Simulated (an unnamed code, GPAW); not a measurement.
# BaSiO3 (P2_12_12_1): the host for defect calculations

Aim: the runs on the perfect crystal BaSiO3 (P2_12_12_1) that a defect calculation needs first.

Program: the unnamed code. Level of theory: plane-wave PAW DFT, PBEsol; relaxation of the host's cell and atoms, in the first sound run; inputs show where later runs differ. Results are calculated unless marked as measured.

## Step 1: Starting point

Symmetry: P2_12_12_1, No. 19, orthorhombic system. The conventional cell has a = 4.638 Å, b = 5.692 Å, c = 12.708 Å, α = 90.00°, β = 90.00°, γ = 90.00°. Nearest to Ba lie 8 O at 2.66 to 3.35 Å. Si has 4 O at 1.62 to 1.68 Å nearest. O has 1 Si at 1.62 Å and 3 Ba at 2.71 to 3.05 Å nearest. Nearest to O lie 1 Si at 1.62 Å and 3 Ba at 2.66 to 2.99 Å. O has 3 Si at 1.68 to 3.03 Å and 2 Ba at 2.95 to 3.35 Å nearest. Farther neighbours and most contacts between anions are not listed.

## Step 2: Host cell relaxation

Cell and atoms are relaxed together, until forces and stress fall under their thresholds.

cell/input.yaml reads:

```yaml
crystal:
  lattice:
    - [4.638022, 0.0, 0.0]
    - [0.0, 5.691674, 0.0]
    - [0.0, 0.0, 12.707909]
  atoms:
    - { symbol: Ba, position: [0.72941, 0.8156, 0.857908] }
    - { symbol: Ba, position: [0.22941, 0.6844, 0.142092] }
    - { symbol: Ba, position: [0.27059, 0.3156, 0.642092] }
    - { symbol: Ba, position: [0.77059, 0.1844, 0.357908] }
    - { symbol: Si, position: [0.181079, 0.303472, 0.927031] }
    - { symbol: Si, position: [0.681079, 0.196528, 0.072969] }
    - { symbol: Si, position: [0.818921, 0.803472, 0.572969] }
    - { symbol: Si, position: [0.318921, 0.696528, 0.427031] }
    - { symbol: O, position: [0.240224, 0.580173, 0.906356] }
    - { symbol: O, position: [0.740224, 0.919827, 0.093644] }
    - { symbol: O, position: [0.759776, 0.080173, 0.593644] }
    - { symbol: O, position: [0.259776, 0.419827, 0.406356] }
    - { symbol: O, position: [0.249512, 0.121641, 0.83252] }
    - { symbol: O, position: [0.749512, 0.378359, 0.16748] }
    - { symbol: O, position: [0.750488, 0.621641, 0.66748] }
    - { symbol: O, position: [0.250488, 0.878359, 0.33252] }
    - { symbol: O, position: [0.670841, 0.723176, 0.457442] }
    - { symbol: O, position: [0.170841, 0.776824, 0.542558] }
    - { symbol: O, position: [0.329159, 0.223176, 0.042558] }
    - { symbol: O, position: [0.829159, 0.276824, 0.957442] }
basis:
  ecutwfc: 420
  xc_grid: 2
hamiltonian:
  xc: pbesol
kpoints:
  mp_grid: { grid: [6, 5, 3] }
scf:
  occupations: { method: fixed }
  max_iter: 100
relax:
  f_tol: 0.005
  max_steps: 60
  cell: {}
output:
  forces: true
  stress: true
checkpoint:
  write: "../cell.run"
  compress: false
  write_wavefunctions: false
  write_every: 100000
```

Command:

```bash
dft run input.yaml --threads 8 --pin off --max-ram 14131MiB --backend cpu --events-out ev --progress --plain --runs-dir out
```

Numbers of over 12 decimals in the logs are rounded to 6 here.

The program printed:

```text
[... repeated set-up lines and file paths are left out, and long positions are rounded to six places ...]
Engine: dft, aarch64-unknown-linux-gnu
Pseudopotentials: kind: paw
Pseudopotential: Ba, paw, valence charge 10, recommended cutoff 420 eV (normal), Ba.paw
Pseudopotential: Si, paw, valence charge 4, recommended cutoff 420 eV (normal), Si.paw
Pseudopotential: O, paw, valence charge 6, recommended cutoff 420 eV (normal), O.paw
Functional definition: PBEsol
  exchange = pbesol_x
  correlation = pbesol_c
Crystal: 20 atoms, lattice volume = 335.465 Å³
Basis set: ecut = 420 eV, 6619 PW (Γ), exchange–correlation on 64×80×180 points (8 copies of the dense FFT grid, shifted against one another)
Bands: 84, of which v1, the nominal top of the filled ones, is band 64 counted from 1 (63 counted from 0)
Symmetry: 4 space group operations
Space group: P212121 (ITA 19), of the structure as read, at distance tolerance 6.9e-5 Å
k-points: 24 of 90 (time reversal used)
Non-local potential: Ba, projectors of the file, l = 0: 3, l = 1: 2, l = 2: 2, l = 3: 2
Non-local potential: Si, projectors of the file, l = 0: 2, l = 1: 2, l = 2: 2
Non-local potential: O, projectors of the file, l = 0: 2, l = 1: 2, l = 2: 1
PAW form: soft (Blöchl's): semilocal exchange-correlation on the pseudo side does not see the compensation charge
PAW frozen core: Ba, regenerated for the run's functional, and the local potential with it (the file was generated under x = pbe(κ = 0.804, μ = 0.219515), c = pbe(β = 0.066725))
PAW frozen core: Si, regenerated for the run's functional, and the local potential with it (the file was generated under x = pbe(κ = 0.804, μ = 0.219515), c = pbe(β = 0.066725))
PAW frozen core: O, regenerated for the run's functional, and the local potential with it (the file was generated under x = pbe(κ = 0.804, μ = 0.219515), c = pbe(β = 0.066725))
PAW one-centre angular grid: Ba, 194 points (default); XC on 64 Gauss nodes
PAW one-centre angular grid: Si, 110 points (default); XC on 64 Gauss nodes
PAW one-centre angular grid: O, 110 points (default); XC on 64 Gauss nodes
Initial density: superposition of atomic densities (neutral atoms: chi_scale 0, normalization atom), corrected by the library's trained network
Initial wavefunctions: pseudopotential atomic-orbital guess
Functional: x = pbesol(κ = 0.804, μ = 0.123457), c = pbesol(β = 0.046)
SCF iter   1: F=—  HF=-32696.569169 eV  |F-HF|=—  |Δ(HF+E_count)|=         —  Δρ=1.10e-2  dr2=3.33e-1  ethr=1.77e-3  ⟨swp⟩=5.5  Hψ=7690  notcnv=0  defer=409
preconditioner: auto → Resta (q_TF=auto, 2.324 Å⁻¹)  ε∞=3.5  [insulator: Δε(μ)=4.300 eV  Ē_g=13.942 eV  n_scr=74 (ndim 8)  ℏωp=22.2 eV  f_vac=0.070  ε∞_Penn≈3.5]
SCF iter   2: F=—  HF=-32696.484736 eV  |F-HF|=—  |Δ(HF+E_count)|=   8.44e-2  Δρ=2.45e-3  dr2=1.25e-2  ethr=2.60e-4  ⟨swp⟩=2.7  Hψ=3625  notcnv=0  defer=425
SCF iter   3: F=—  HF=-32696.483350 eV  |F-HF|=—  |Δ(HF+E_count)|=   1.39e-3  Δρ=7.76e-4  dr2=2.02e-3  ethr=9.78e-6  ⟨swp⟩=2.4  Hψ=3081  notcnv=0  defer=288
automatic band count: iteration 3 solves 78 bands in place of 84: the levels show a gap, and the empty bands left out lie too high to hold charge; the band table lists the bands solved (type scf.n_extra_bands for more)
SCF iter   4: F=—  HF=-32696.484061 eV  |F-HF|=—  |Δ(HF+E_count)|=   7.11e-4  Δρ=3.98e-4  dr2=5.25e-4  ethr=1.58e-6  ⟨swp⟩=2.2  Hψ=2591  notcnv=0  defer=287
SCF iter   5: F=—  HF=-32696.484178 eV  |F-HF|=—  |Δ(HF+E_count)|=   1.18e-4  Δρ=7.78e-5  dr2=1.92e-5  ethr=4.10e-7  ⟨swp⟩=2.0  Hψ=2980  notcnv=0  defer=287
SCF iter   6: F=—  HF=-32696.484341 eV  |F-HF|=—  |Δ(HF+E_count)|=   1.62e-4  Δρ=2.85e-5  dr2=2.34e-6  ethr=1.50e-8  ⟨swp⟩=2.0  Hψ=2996  notcnv=0  defer=253
SCF iter   7: F=—  HF=-32696.484342 eV  |F-HF|=—  |Δ(HF+E_count)|=   1.09e-6  Δρ=1.61e-5  dr2=7.08e-7  ethr=1.83e-9  ⟨swp⟩=2.0  Hψ=3018  notcnv=0  defer=260
SCF iter   8: F=-32696.484342 eV  HF=-32696.484342 eV  |F-HF|=8.90e-8  |Δ(HF+E_count)|=   2.38e-7  Δρ=3.35e-6  dr2=4.54e-8  ethr=7.81e-11  ⟨swp⟩=3.0  Hψ=7479  notcnv=0
SCF 1 converged in 8 iterations: F = -32696.484342 eV  dr2 = 4.54e-8
  greatest PAW one-centre occupation: 0.955 electrons in one spin orbital (limit 2), on the Ba atom at site 1 (counted from 0), in its partial waves of l = 0
relax step   1: F+E_penalty+E_count = -32696.48434202 eV  Δ(F+E_penalty+E_count) = +0.000e0 eV  max|allowed force component| = 9.809e-2 eV/Å  Δτ_max = 0.0000 Å  P = -3.785 GPa  Ω = 335.465 Å³  (8 SCF iters, dr2 threshold 1.00e-7 eV, accepted)
[... the SCF cycles and remarks between the steps are left out from here to the last step ...]
relax step   2: F+E_penalty+E_count = -32696.47244578 eV  Δ(F+E_penalty+E_count) = +1.190e-2 eV  max|allowed force component| = 5.247e-1 eV/Å  Δτ_max = 0.1014 Å  P = +3.381 GPa  Ω = 300.512 Å³  energy of the carried Pulay correction = +1.028e-1 eV  (8 SCF iters, dr2 threshold 2.00e-6 eV, rejected (line search))
relax step   3: F+E_penalty+E_count = -32696.72351379 eV  Δ(F+E_penalty+E_count) = -2.392e-1 eV  max|allowed force component| = 1.763e-1 eV/Å  Δτ_max = 0.0351 Å  P = -0.909 GPa  Ω = 319.964 Å³  energy of the carried Pulay correction = +4.424e-2 eV  (11 SCF iters, accepted)
relax step   4: F+E_penalty+E_count = -32696.71762292 eV  Δ(F+E_penalty+E_count) = +5.891e-3 eV  max|allowed force component| = 3.193e-1 eV/Å  Δτ_max = 0.0644 Å  P = +0.253 GPa  Ω = 316.336 Å³  energy of the carried Pulay correction = +5.490e-2 eV  (6 SCF iters, dr2 threshold 2.00e-6 eV, rejected (line search))
relax step   5: F+E_penalty+E_count = -32696.74383476 eV  Δ(F+E_penalty+E_count) = -2.032e-2 eV  max|allowed force component| = 3.583e-2 eV/Å  Δτ_max = 0.0254 Å  P = -0.046 GPa  Ω = 317.170 Å³  energy of the carried Pulay correction = +5.244e-2 eV  (10 SCF iters, accepted)
relax step   6: F+E_penalty+E_count = -32696.74421704 eV  Δ(F+E_penalty+E_count) = -3.823e-4 eV  max|allowed force component| = 2.265e-2 eV/Å  Δτ_max = 0.0154 Å  P = -0.027 GPa  Ω = 317.142 Å³  energy of the carried Pulay correction = +5.252e-2 eV  (7 SCF iters, dr2 threshold 8.02e-8 eV, accepted)
relax step   7: F+E_penalty+E_count = -32696.74475894 eV  Δ(F+E_penalty+E_count) = -5.419e-4 eV  max|allowed force component| = 1.051e-2 eV/Å  Δτ_max = 0.0094 Å  P = -0.000 GPa  Ω = 317.083 Å³  energy of the carried Pulay correction = +5.269e-2 eV  (7 SCF iters, dr2 threshold 3.21e-8 eV, accepted)
relax step   8: F+E_penalty+E_count = -32696.74505161 eV  Δ(F+E_penalty+E_count) = -2.927e-4 eV  max|allowed force component| = 1.590e-2 eV/Å  Δτ_max = 0.0045 Å  P = -0.003 GPa  Ω = 317.006 Å³  energy of the carried Pulay correction = +5.292e-2 eV  (7 SCF iters, dr2 threshold 6.91e-9 eV, accepted)
relax step   9: F+E_penalty+E_count = -32696.74508886 eV  Δ(F+E_penalty+E_count) = -3.725e-5 eV  max|allowed force component| = 3.952e-3 eV/Å  Δτ_max = 0.0012 Å  P = -0.001 GPa  Ω = 317.003 Å³  energy of the carried Pulay correction = +5.293e-2 eV  (5 SCF iters, dr2 threshold 1.58e-8 eV, accepted)
relax step  10: F+E_penalty+E_count = -32696.70606578 eV  Δ(F+E_penalty+E_count) = +3.902e-2 eV  max|allowed force component| = 3.577e-3 eV/Å  Δτ_max = 0.0000 Å  P = -0.236 GPa  Ω = 317.003 Å³  stress off target by 2.43e-1 GPa  SCF on the basis re-selected at this cell (its energy is not comparable with the rows above)  (6 SCF iters)
relax step  11: F+E_penalty+E_count = -32696.71017505 eV  Δ(F+E_penalty+E_count) = -4.109e-3 eV  max|allowed force component| = 1.031e-2 eV/Å  Δτ_max = 0.0060 Å  P = -0.016 GPa  Ω = 315.895 Å³  energy of the carried Pulay correction = +3.255e-3 eV  (6 SCF iters, dr2 threshold 1.48e-7 eV, accepted)
relax step  12: F+E_penalty+E_count = -32696.71048234 eV  Δ(F+E_penalty+E_count) = -3.073e-4 eV  max|allowed force component| = 2.225e-3 eV/Å  Δτ_max = 0.0018 Å  P = +0.006 GPa  Ω = 315.796 Å³  energy of the carried Pulay correction = +3.533e-3 eV  (6 SCF iters, dr2 threshold 7.44e-9 eV, accepted)
iter 1 solved again at ethr=7.40e-8 eV; its pass at ethr=3.10e-3 eV (dr2=9.47e-5 eV) is discarded
SCF iter   1: F=—  HF=-32696.706959 eV  |F-HF|=—  |Δ(HF+E_count)|=         —  Δρ=2.97e-5  dr2=4.08e-7  ethr=7.40e-8  ⟨swp⟩=3.2  Hψ=13087  notcnv=0  defer=431
SCF iter   2: F=—  HF=-32696.706860 eV  |F-HF|=—  |Δ(HF+E_count)|=   9.90e-5  Δρ=1.41e-5  dr2=1.12e-7  ethr=3.19e-10  ⟨swp⟩=2.0  Hψ=3260  notcnv=0  defer=429
SCF iter   3: F=—  HF=-32696.706860 eV  |F-HF|=—  |Δ(HF+E_count)|=   1.42e-7  Δρ=5.42e-6  dr2=1.54e-8  ethr=8.72e-11  ⟨swp⟩=2.0  Hψ=2391  notcnv=0  defer=429
SCF iter   4: F=—  HF=-32696.706860 eV  |F-HF|=—  |Δ(HF+E_count)|=   2.25e-8  Δρ=8.99e-7  dr2=1.54e-9  ethr=1.21e-11  ⟨swp⟩=2.0  Hψ=3025  notcnv=0  defer=429
SCF iter   5: F=-32696.706860 eV  HF=-32696.706860 eV  |F-HF|=1.13e-10  |Δ(HF+E_count)|=  9.46e-11  Δρ=1.71e-7  dr2=6.93e-11  ethr=1.00e-12  ⟨swp⟩=3.0  Hψ=7992  notcnv=0
SCF 13 converged in 5 iterations: F = -32696.706860 eV  dr2 = 6.93e-11
relax step  13: F+E_penalty+E_count = -32696.70686035 eV  Δ(F+E_penalty+E_count) = +3.622e-3 eV  max|allowed force component| = 2.237e-3 eV/Å  Δτ_max = 0.0000 Å  P = -0.006 GPa  Ω = 315.796 Å³  stress off target by 2.10e-2 GPa  SCF on the basis re-selected at this cell (its energy is not comparable with the rows above)  (5 SCF iters)
basis re-selected at this cell: Δ(F+E_penalty+E_count) = +3.622e-3 eV, ΔP = -0.012 GPa vs the last step (what re-selecting the basis moved, of the pressure what is left beyond the Pulay correction that the steps carried, after the strain that the cell walked [...]
SCF converged after 5 iterations
Free energy (F): -32696.706860 eV
Harris-Foulkes:  -32696.706860 eV  (|F-HF|=1.13e-10)
Internal energy: -32696.706860 eV  (E = F + TS)
E sigma→0 (E₀):  -32696.706860 eV
Fermi energy:    5.614410 eV
--- Per-component energies (eV) ---
  E_band       = -285.882980
  E_kinetic    = 2983.234200
  E_local      = -6312.458748  (includes V_loc(G=0)·N_el)
  E_nonlocal   = 910.597636
  E_hartree    = 2298.553179
  E_xc         = -1776.439918
  E_vxc        = -1872.338449  (∫ρ·V_xc dr)
  E_paw        = -24390.748057  (= ΣΔE_a)
  E_vpaw       = -592.053570  (= ΣTr[D̂ρ^β])
  E_aug_tail   = 0.029848  (compensation charges beyond the density's cutoff)
  E_ewald      = -6410.630431
  E_core_change = 1.155430  (= ΣΔE_core)
  E_smearing   = -0.000000  (= −TS)
  E_closure    = -0.000000  (closes the sum)
  Σ components = -32696.706860   (vs F -32696.706860, Δ=0.00e0)
--- Forces (eV/Å), atoms counted from 1 ---
  atom   1  Ba     0.00115812     0.00135303     0.00073140
  atom   2  Ba     0.00115812    -0.00135303    -0.00073140
  atom   3  Ba    -0.00115812     0.00135303    -0.00073140
  atom   4  Ba    -0.00115812    -0.00135303     0.00073140
  atom   5  Si    -0.00003165     0.00152969    -0.00094643
  atom   6  Si    -0.00003165    -0.00152969     0.00094643
  atom   7  Si     0.00003165     0.00152969     0.00094643
  atom   8  Si     0.00003165    -0.00152969    -0.00094643
  atom   9  O      0.00046365     0.00213165    -0.00035508
  atom  10  O      0.00046365    -0.00213165     0.00035508
  atom  11  O     -0.00046365     0.00213165     0.00035508
  atom  12  O     -0.00046365    -0.00213165    -0.00035508
  atom  13  O      0.00060500    -0.00223701     0.00158292
  atom  14  O      0.00060500     0.00223701    -0.00158292
  atom  15  O     -0.00060500    -0.00223701    -0.00158292
  atom  16  O     -0.00060500     0.00223701     0.00158292
  atom  17  O      0.00184147     0.00078713     0.00214744
  atom  18  O      0.00184147    -0.00078713    -0.00214744
  atom  19  O     -0.00184147     0.00078713    -0.00214744
  atom  20  O     -0.00184147    -0.00078713     0.00214744
  max |Σ_I F_I| component: 4.77e-18 eV/Å
--- Stress (GPa, compression-positive) ---
        0.005885      -0.000000      -0.000000
       -0.000000      -0.001652       0.000000
       -0.000000       0.000000      -0.020979
  P = ⅓ Tr σ = -0.0056 GPa (-0.056 kbar)
--- Relaxed structure (11 steps of the walk, 9 accepted, 2 SCFs on fresh bases) ---
  F+E_penalty+E_count = -32696.70686035 eV   max|allowed force component| = 2.237e-3 eV/Å   (the final SCF, on the basis selected at the relaxed cell)
  cell:  # Å, volume = 315.7965 Å³
    - [4.551510, 1.0209464133102647e-17, 0]
    - [1.2528819733997138e-17, 5.572141, 0]
    - [0, 0, 12.451730]
  atoms:
    - { symbol: Ba, position: [0.728813, 0.815236, 0.858377] }
    - { symbol: Ba, position: [0.228813, 0.684764, 0.141623] }
    - { symbol: Ba, position: [0.271187, 0.315236, 0.641623] }
    - { symbol: Ba, position: [0.771187, 0.184764, 0.358377] }
    - { symbol: Si, position: [0.176459, 0.303236, 0.926408] }
    - { symbol: Si, position: [0.676459, 0.196764, 0.073592] }
    - { symbol: Si, position: [0.823541, 0.803236, 0.573592] }
    - { symbol: Si, position: [0.323541, 0.696764, 0.426408] }
    - { symbol: O, position: [0.240789, 0.583994, 0.906621] }
    - { symbol: O, position: [0.740789, 0.916006, 0.093379] }
    - { symbol: O, position: [0.759211, 0.083994, 0.593379] }
    - { symbol: O, position: [0.259211, 0.416006, 0.406621] }
    - { symbol: O, position: [0.245906, 0.117476, 0.830963] }
    - { symbol: O, position: [0.745906, 0.382524, 0.169037] }
    - { symbol: O, position: [0.754094, 0.617476, 0.669037] }
    - { symbol: O, position: [0.254094, 0.882524, 0.330963] }
    - { symbol: O, position: [0.682538, 0.718999, 0.455094] }
    - { symbol: O, position: [0.182538, 0.781001, 0.544906] }
    - { symbol: O, position: [0.317462, 0.218999, 0.044906] }
    - { symbol: O, position: [0.817462, 0.281001, 0.955094] }
```

Wall time 90 s (8 threads of Arm Neoverse V2, shared host); peak memory 1.5 GiB; 11 min of CPU time.

Step by step:

```
step  energy less that of the first step (eV)  largest force component (eV/Å)  pressure (GPa)  volume (Å³)
   1                                   0.0000                          0.0981           -3.79       335.46
   2                                   0.0119                          0.5247            3.38       300.51
   3                                  -0.2392                          0.1763           -0.91       319.96
   4                                  -0.2333                          0.3193            0.25       316.34
   5                                  -0.2595                          0.0358           -0.05       317.17
   6                                  -0.2599                          0.0226           -0.03       317.14
   7                                  -0.2604                          0.0105            0.00       317.08
   8                                  -0.2607                          0.0159            0.00       317.01
   9                                  -0.2607                          0.0040            0.00       317.00
  10                                  -0.2217                          0.0036           -0.24       317.00
  11                                  -0.2258                          0.0103           -0.02       315.90
  12                                  -0.2261                          0.0022            0.01       315.80
 13*                                  -0.2225                          0.0022           -0.01       315.80
```

Relaxation steps marked * repeat the geometry before them on a plane-wave basis chosen anew for their cell, so energy and pressure can jump there. The log counts 2 steps on a newly chosen plane-wave basis, not all of them marked here; energy and pressure can jump at such steps. Relaxation steps 2, 4 were tried and not accepted.

Forces are held to the 4 operations that the run works with; a distortion that breaks them can't arise in this run.

```
conventional cell, symmetrised  before   after  change
                         a (Å)   4.638   4.552  -1.9 %
                         b (Å)   5.692   5.572  -2.1 %
                         c (Å)  12.708  12.452  -2.0 %
              volume (Å³/atom)   16.77   15.79  -5.9 %
```

The atoms that moved most (Å, as changes of fractional coordinates times the final cell):

```
atom      dx      dy      dz  length
 O19  -0.053  -0.023   0.029   0.065
 O18   0.053   0.023   0.029   0.065
 O17   0.053  -0.023  -0.029   0.065
 O20  -0.053   0.023  -0.029   0.065
 O16   0.016   0.023  -0.019   0.034
 O14  -0.016   0.023   0.019   0.034
 O13  -0.016  -0.023  -0.019   0.034
 O15   0.016  -0.023   0.019   0.034
```

This step gave:

| Item | Value |
| --- | --- |
| pressure | -0.005582 GPa |

The relaxation ends with a largest force component of 0.0022 eV/Å and a pressure of -0.01 GPa.

(Continued in part 2 of 3.)

[Logs are printed without paths, hosts, clocks, repeated set-up lines and the standing remarks that a program may print on its own settings, such as how far it seeks lower states.]

[Hosts, paths, dates, database ids (printed as entryN), source tags and the programs' standing remarks are cut or masked in the printed files.]

[Runs of the host that timed out are not shown.]

[For some hosts the program warned that the k-mesh of the response run may be too coarse for force constants and the static dielectric constant; such warnings are not always shown.]
